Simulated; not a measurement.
## Starting-point dependence of the GW gap of TiPbO3 (P4mm)

One-shot GW is not self-consistent; how far does the start matter for TiPbO3 (P4mm)?

Main program and level: unnamed code; G0W0 on several functionals, plane waves, PAW.

This is a report of a sequence of runs, with most program output left out.

In doubt: masses and optical values from hybrid runs of this build are listed as unsure (step 4), which bears on the screening that GW takes from such a start.

**1. Starting point**

It takes space group P4mm (No. 99, tetragonal). Conventional cell: a = 3.899 Å, b = 3.899 Å, c = 4.150 Å, α = 90.00°, β = 90.00°, γ = 90.00°. Nearest to Ti lie 5 O at 1.76 to 1.98 Å. Pb has 8 O at 2.52 to 2.80 Å nearest. Nearest to O lie 2 Ti at 1.76 to 2.39 Å and 4 Pb at 2.80 Å. Nearest to O lie 2 Ti at 1.98 Å and 2 Pb at 2.52 Å. Farther neighbours and most contacts between anions are not listed.

The cell and positions come from the Crystallography Open Database and are kept as given unless a step says otherwise. Spin-orbit coupling is left out unless a step names it. The default PAW set here is soft_2. Its files were made with PBE.

**2. G0W0 on LDA**

G0W0 replaces the xc potential by the self-energy, built once from these orbitals. Only a window of levels is corrected, while the sums run over the empty bands that the input names.

This step: G0W0 on LDA, plane waves, PAW.

Contents of input.yaml:

```yaml
crystal:
  lattice:
    - [3.8992, 0.0, 0.0]
    - [0.0, 3.8992, 0.0]
    - [0.0, 0.0, 4.1499]
  atoms:
    - { symbol: Ti, position: [0.5, 0.5, 0.5382] }
    - { symbol: Pb, position: [0.0, 0.0, 0.0] }
    - { symbol: O, position: [0.5, 0.5, 0.113] }
    - { symbol: O, position: [0.5, 0.0, 0.615] }
    - { symbol: O, position: [0.0, 0.5, 0.615] }
kpoints:
  mp_grid: { grid: [4, 4, 4] }
hamiltonian:
  xc: lda
scf:
  occupations: { method: fixed }
gw:
  n_empty_bands: 499
  ecut_chi: 230.0
  qp_bands: [v2, c2]
  qp_kpoints: band_edges
  screening: { model: contour_deformation }
```

Launch:

```sh
dft run input.yaml --threads 3 --pin off --max-ram 92160MiB --backend cuda --events-out ev --progress --plain --runs-dir out --devices 1 --max-vram 13GiB  # rebuilt from the run's record
```

Elapsed: 25 s, on 1 × NVIDIA H100 80GB HBM3 (shared by 6 runs) with 3 threads of AMD EPYC 7R13 (Zen 3), shared host; peak memory 2 GiB; 51 s of CPU time.

This step gave:

| Item | Value |
| --- | --- |
| bands summed | 521 |
| RPA ε∞ on this mesh (eigenvalues) | 6.756, 7.344, 7.344 |
| plane waves in the screening matrix | 487 |
| q-points in the mesh | 64 |
| G0W0 gap on the mesh | 3.392 eV |
| k of the valence top | 0, -0.5, 0 |
| k of the conduction bottom | 0, 0, 0 |
| starting gap on the mesh | 1.697 eV |
| Z at the valence top | 0.7460 |
| Z at the conduction bottom | 0.7279 |
| least direct G0W0 gap on the computed points | 3.821 eV |

The gap on the mesh goes from 1.70 eV to 3.39 eV, a correction of +1.69 eV. Between the two edge states, bare exchange in place of the xc potential would open the gap by 11.48 eV, and correlation takes back 9.78 eV.

**3. G0W0 on r2SCAN**

The same correction from a different start measures what one shot leaves open.

This step: G0W0 on r2SCAN, plane waves, PAW.

input.yaml: that of step 2 with these lines changed.

```diff
@@ -14,3 +14,3 @@
 hamiltonian:
-  xc: lda
+  xc: r2scan
 scf:
```

Wall time 39 s (1 × NVIDIA H100 80GB HBM3 (shared by 6 runs) with 3 threads); peak memory 2.2 GiB.

This step gave:

```yaml
bands_summed: 521
rpa_eps_infinity_on_this_mesh_eigenvalues: 5.799, 6.191, 6.191
plane_waves_in_the_screening_matrix: 487
q_points_in_the_mesh: 64
g0w0_gap_on_the_mesh: 3.343 eV
k_of_the_valence_top: 0, -0.5, 0
k_of_the_conduction_bottom: 0, 0, 0
starting_gap_on_the_mesh: 2.075 eV
z_at_the_valence_top: 0.7614
z_at_the_conduction_bottom: 0.7357
least_direct_g0w0_gap_on_the_computed_points: 3.780 eV
```

Against the run with 4×4×4 mesh, 499 empty bands, screening to 230 eV on LDA, the gap moves by −0.05 eV, while the start moved by +0.38 eV.

**4. G0W0 on HSE06**

This step: G0W0 on HSE06, plane waves, PAW.

input.yaml: that of step 3 with these lines changed.

```diff
@@ -14,3 +14,3 @@
 hamiltonian:
-  xc: r2scan
+  xc: hse06
 scf:
```

Elapsed: 55 s, on 1 × NVIDIA H100 80GB HBM3 (shared by 6 runs) with 3 threads; peak memory 2.2 GiB.

This step gave:

```yaml
bands_summed: 521
rpa_eps_infinity_on_this_mesh_eigenvalues: 5.028, 5.225, 5.225
plane_waves_in_the_screening_matrix: 487
g0w0_gap_on_the_mesh: 3.573 eV
k_of_the_valence_top: 0, -0.5, 0
k_of_the_conduction_bottom: 0, 0, 0
starting_gap_on_the_mesh: 2.953 eV
least_direct_g0w0_gap_on_the_computed_points: 4.041 eV
```

Against the run with 4×4×4 mesh, 499 empty bands, screening to 230 eV on r2SCAN, the gap moves by +0.23 eV, while the start moved by +0.88 eV.

**5. Side by side**

All on the 4×4×4 mesh with 499 empty bands and screening to 230 eV. Times are wall times on 1 × NVIDIA H100 80GB HBM3 (shared by 6 runs) with 3 threads of AMD EPYC 7R13 (Zen 3), shared host, good to a factor of about two.

| start | starting gap (eV) | shift (eV) | G0W0 gap (eV) | RPA ε∞ (harmonic mean) | Z (valence, conduction) | time |
| --- | --- | --- | --- | --- | --- | --- |
| LDA | 1.70 | +1.69 | 3.39 | 7.14 | 0.75, 0.73 | 25 s |
| r2SCAN | 2.07 | +1.27 | 3.34 | 6.05 | 0.76, 0.74 | 39 s |
| HSE06 | 2.95 | +0.62 | 3.57 | 5.16 | 0.79, 0.77 | 55 s |

The parts of the quasiparticle energy at the two band edges (eV; QP = start + Σx + Σc − Vxc):

| run | edge | start | Σx | Σc | Vxc | Z | QP |
| --- | --- | --- | --- | --- | --- | --- | --- |
| LDA | valence top | 10.00 | -23.86 | 2.55 | -20.91 | 0.75 | 9.61 |
| LDA | conduction bottom | 11.70 | -12.75 | -7.23 | -21.29 | 0.73 | 13.00 |
| r2SCAN | valence top | 10.16 | -23.92 | 2.54 | -20.99 | 0.76 | 9.77 |
| r2SCAN | conduction bottom | 12.23 | -12.68 | -7.08 | -20.63 | 0.74 | 13.11 |
| HSE06 | valence top | 9.78 | -23.72 | 2.25 | -21.23 | 0.79 | 9.55 |
| HSE06 | conduction bottom | 12.73 | -12.16 | -6.63 | -19.18 | 0.77 | 13.12 |

For a hybrid start, Vxc holds its share of exact exchange.

**6. What came out**

* G0W0@LDA: 3.39 eV (start 1.70 eV)
* G0W0@r2SCAN: 3.34 eV (start 2.07 eV)
* G0W0@HSE06: 3.57 eV (start 2.95 eV)
* known limits: not at the basis limit; no spin-orbit coupling; coarse k mesh

What this shows: The starting gaps span 1.26 eV and the G0W0 gaps 0.23 eV. Between LDA and HSE06, 0.18 eV of the 1.26 eV survives, 14 %. The order is not kept throughout: r2SCAN starts 0.38 eV above LDA and ends 0.05 eV below it, so orbitals matter beside the gap. HSE06 screens less than LDA (ε∞ 5.16 against 7.14). Of the 0.18 eV by which its G0W0 gap is higher, the correlation part gives +0.90 eV, and exchange with the one-particle terms, which follow the orbitals, −0.72 eV. The smallest correction, +0.62 eV, is on HSE06, the start nearest to reproducing itself. Bands and cutoff are finite, so the gap is not at the basis limit. The miss can reach some tenths of an eV and take either sign; the mesh is an error of its own. The 4×4×4 mesh is coarse for this cell (its supercell is 16 Å along the shortest edge). The RPA ε∞ on it, from the LDA start, is 6.76 and 7.34; such meshes misread the long-range screening, most where the gap is narrow. The many-body steps are scalar-relativistic: spin-orbit coupling is not in them.

[Paths, hosts, dates, memory and timing lines, banners, echoed tables and standing remarks are left out of the program output.]

[Logs are printed without paths, hosts, clocks, repeated set-up lines and the standing remarks that a program may print on its own settings, such as how far it seeks lower states.]

[Runs of the session that timed out or met a known fault of the program may be left out.]

[Cells called generated may have been cut or substituted from an entry of the Crystallography Open Database or the Materials Project.]

[Hosts, paths, dates, database ids (printed as entryN), source tags and the programs' standing remarks are cut or masked in the printed files.]
